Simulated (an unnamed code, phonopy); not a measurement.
# Grüneisen parameters and expansion of ZrS2 (P-3m1), part 5 of 5

Aim: how the vibrations of ZrS2 shift with volume, and the expansion that follows. The starting cell is a computed one from a database.

unnamed code; DFT PBEsol, scalar-relativistic, plane waves, PAW; PAW set soft_1.

So far. Step 13 (Phonons, V/V0 0.97): No mode is imaginary beyond numerical noise at the solved wavevectors. The highest zone-centre mode (no LO–TO term) moved by +0.6 % for a volume change of -3.0 %. Step 15 (Lattice dynamics at this volume, V/V0 1.05): No mode is imaginary beyond numerical noise at the solved wavevectors. The highest zone-centre mode (no LO–TO term) moved by -0.2 % for a volume change of +5.0 %.

**16. Mode Grüneisen parameters**

This step: DFT PBEsol, scalar-relativistic, plane waves, PAW; PAW set soft_1 (phonopy 4.10.0).

Numbers from this step:

```yaml
share_of_modes_with_a_negative_grueneisen_parameter: 0.043
```

Mean Grüneisen, by row:

```
T (K)  heat-capacity-weighted mean  root mean square
   50                        1.334             1.929
  100                        0.772             1.324
  200                        0.587             1.071
  300                        0.553             1.018
  500                        0.536             0.991
  800                         0.53             0.981
```

The mean mode Grueneisen parameter by wavenumber:

```
wavenumber (cm⁻¹)  mean mode Grueneisen parameter
                6                             7.8
               17                            3.67
               29                            3.99
               40                            2.68
               52                            2.14
               63                            1.79
               74                           0.695
               86                           0.545
               97                           0.606
              109                           0.325
              120                           0.324
              132                           0.197
              143                           0.208
              154                           0.206
              166                           0.389
              177                           0.455
              189                           0.362
              200                           0.235
              212                           0.272
              223                           0.305
              235                           0.233
              246                           0.266
              258                            0.14
              269                           0.291
              280                           0.311
              292                            0.27
              303                           0.265
              315                           0.201
              326                           0.171
              338                           0.244
```

Volume series, by row:

```
 V/V0  V (Å³/atom)  pressure (GPa)  E - E0 (meV/atom)  gap (eV)  zero-point energy (meV/atom)  lowest on the path (cm⁻¹)  highest at Gamma without the LO-TO term (cm⁻¹)
 0.97        21.69           0.687              1.328     0.661                         40.11                          0                                           325.2
0.985        22.03           0.304              0.308     0.745                         39.85                          0                                             324
    1        22.36           0.003                  0     0.807                         39.64                          0                                           323.1
1.015         22.7          -0.217              0.232     0.865                         39.47                          0                                           322.6
 1.03        23.04           -0.37              0.856     0.922                         39.34                          0                                           322.4
 1.05        23.48          -0.494              2.073     0.945                         39.23                          0                                           322.5
```

Optical frequency at Gamma without the LO-TO term against V/V0:

```
  V/V0  mode 4 (cm⁻¹)  mode 6 (cm⁻¹)  mode 8 (cm⁻¹)  mode 9 (cm⁻¹)
0.9700            161            252            317            325
0.9850            159            251            315            324
1.0000            158            250            313            323
1.0150            157            250            311            323
1.0300            156            249            310            322
1.0500            156            249            309            323
```

Grüneisen at points, by row, the first 40 of 41 rows:

```
point  branch  frequency (cm⁻¹)  mode Grüneisen parameter
    Γ       4               158                      0.46
    Γ       5               250                      0.16
    Γ       7             312.5                      0.39
    Γ       8             323.1                      0.14
    Γ       9             323.8                     -0.03
    M       1              49.7                      3.47
    M       2             119.2                      0.47
    M       3             183.3                      0.76
    M       4             191.6                      0.12
    M       5             244.7                      0.35
    M       6             246.8                      0.18
    M       7             271.6                       0.4
    M       8             323.2                      0.15
    M       9             324.9                      0.35
    K       1                63                      1.46
    K       2             176.4                      0.24
    K       4             237.6                       0.4
    K       6             242.8                      0.31
    K       7             298.4                      0.35
    K       9             310.7                      0.12
    A       1              23.1                      7.81
    A       3              42.3                     11.13
    A       4             162.3                      0.65
    A       6             248.9                      0.09
    A       8             310.3                      0.16
    A       9               343                      0.28
    L       1              45.4                      2.75
    L       2             121.8                      0.43
    L       3             179.4                      0.55
    L       4             192.5                      0.07
    L       5               243                      0.45
    L       6             246.6                      0.22
    L       7             274.7                      0.46
    L       8             317.8                      0.26
    L       9             326.1                      0.24
    H       1              60.9                      1.12
    H       2             177.1                      0.31
    H       4             237.3                      0.34
    H       6             242.2                      0.33
    H       7             298.1                      0.39
```

**17. Quasi-harmonic fit by phonopy**

Numbers from this step:

- volume expansion coefficient at 300 K: 52.72 1e-6/K
- isothermal bulk modulus at 300 K: 14.54 GPa
- C_P at 300 K: 22.79 J/mol-atom/K
- Grüneisen parameter at 300 K: 0.465

Energy (each curve on its own zero) against volume; values in meV/atom:

```
volume (Å³/atom)  static  F at 0 K  F at 300 K  F at 900 K
          21.694    1.33      1.83        2.99        6.08
          22.030    0.31      0.55        1.19        2.84
          22.365       0      0.03        0.19        0.55
          22.701    0.23       0.1       -0.17       -0.91
          23.036    0.86      0.59       -0.04       -1.73
          23.483    2.07      1.69        0.65       -2.04
```

Phonopy-qha, vinet fit of F(V) at each temperature; no electronic free energy. Qha vinet, by row:

```
T (K)  fitted volume (Å³/atom)  alpha_V (1e-6/K)  B_T (GPa)  C_P (J/mol-atom/K)  Grueneisen
  100                    22.54             41.89      15.86               12.42      0.7246
  150                     22.6             48.13      15.49               17.52       0.581
  200                    22.65             51.05      15.14               20.29      0.5226
  250                    22.71             52.32      14.83               21.85      0.4889
  300                    22.77             52.72      14.54               22.79      0.4649
  350                    22.83             52.59      14.29                23.4      0.4455
  400                    22.89             52.13      14.07               23.81      0.4286
  450                    22.95             51.43      13.87                24.1      0.4133
  500                    23.01             50.55      13.71               24.31      0.3991
  550                    23.07             49.53      13.57               24.47      0.3857
  600                    23.12             48.41      13.46               24.59       0.373
  650                    23.18              47.2      13.37               24.69      0.3609
  700                    23.23             45.93      13.31               24.77      0.3492
```

Volume expansion coefficient, phonopy-qha, Vinet against temperature:

temperature (K), volume expansion coefficient, phonopy-qha, Vinet (1e-6/K) and a bar from the least value:
```
       75       36.7 
      100       41.9 ##########
      125       45.6 #################
      150       48.1 #####################
      175       49.9 #########################
      200       51.0 ###########################
      225       51.8 ############################
      250       52.3 #############################
      275       52.6 ##############################
      300       52.7 ##############################
      325       52.7 ##############################
      350       52.6 ##############################
      375       52.4 #############################
      400       52.1 #############################
      425       51.8 ############################
      450       51.4 ############################
      475       51.0 ###########################
      500       50.5 ##########################
      525       50.1 #########################
      550       49.5 ########################
      575       49.0 #######################
      600       48.4 ######################
      625       47.8 #####################
      650       47.2 ####################
      675       46.6 ##################
      700       45.9 #################
```

The fit gives a volume expansion of 52.7 × 10⁻⁶/K at 300 K.

**18. What came out**

| Quantity | Value |
| --- | --- |
| volume expansion coefficient at 300 K | 52.72 1e-6/K |
| isothermal bulk modulus at 300 K | 14.54 GPa |
| C_P at 300 K | 22.79 J/mol-atom/K |
| Grüneisen parameter at 300 K | 0.465 |
| mean mode Grüneisen parameter at 300 K | 0.553 |

**Reading.** Near room temperature ZrS2 expands by 52.7 × 10⁻⁶/K in volume by PBEsol, with C_P = 22.8 J/(mol K) per mole of atoms and B_T = 14.5 GPa. The table stops at 700 K because beyond it the fitted volume comes within 1 % of the largest computed cell, where the fit loses its support. C_P at room temperature is 91 % of the classical 3R an atom, so the stiffest modes are still partly frozen out. The heat-capacity-weighted Grüneisen parameter goes from 1.33 at 50 K to 0.53 at 800 K; 4 % of the modes stiffen on expansion. Weighting γ by the density of states and each mode's heat capacity at 300 K, modes below 110 cm⁻¹ give about 62 % of the sum of γC that drives the expansion, those up to 230 cm⁻¹ 16 % and the rest 22 %. Among the labelled points γ is largest for branch 3 at A (42.3 cm⁻¹, 11) and most negative for branch 9 at Γ (324 cm⁻¹, -0.03). The interpolation has no quadrupole term, so branches near the zone centre are less sure, since this crystal has sites that are not centres of inversion. The PAW files were made for PBE and are used here under another functional, for which the program regenerates the frozen cores.

Wall times in the study that this comes from, which may hold more runs than are used here (unnamed code, PBEsol, ZrS2, 3 atoms, cutoff 420 eV), all on 1 × NVIDIA GB200 (shared by up to 2 runs) with 18 threads of Arm Neoverse V2, shared host:

| run | k-mesh | q-mesh | runs | wall time |
| --- | --- | --- | --- | --- |
| SCF | 6×6×4 | – | 1 | 0.93 s |
| cell relaxation | 9×9×6 | – | 7 | 1.8 to 4.5 s each |
| DFPT phonons | 9×9×6 | 3×3×2 | 6 | 11 to 13 s each |

[Logs are printed without paths, hosts, clocks, repeated set-up lines and the standing remarks that a program may print on its own settings, such as how far it seeks lower states.]

[Hosts, paths, dates, database ids (printed as entryN), source tags and the programs' standing remarks are cut or masked in the printed files.]

[A step with changed settings may run another functional than the one named; its input shows which.]

[Of the runs on displaced cells, only some may be shown.]
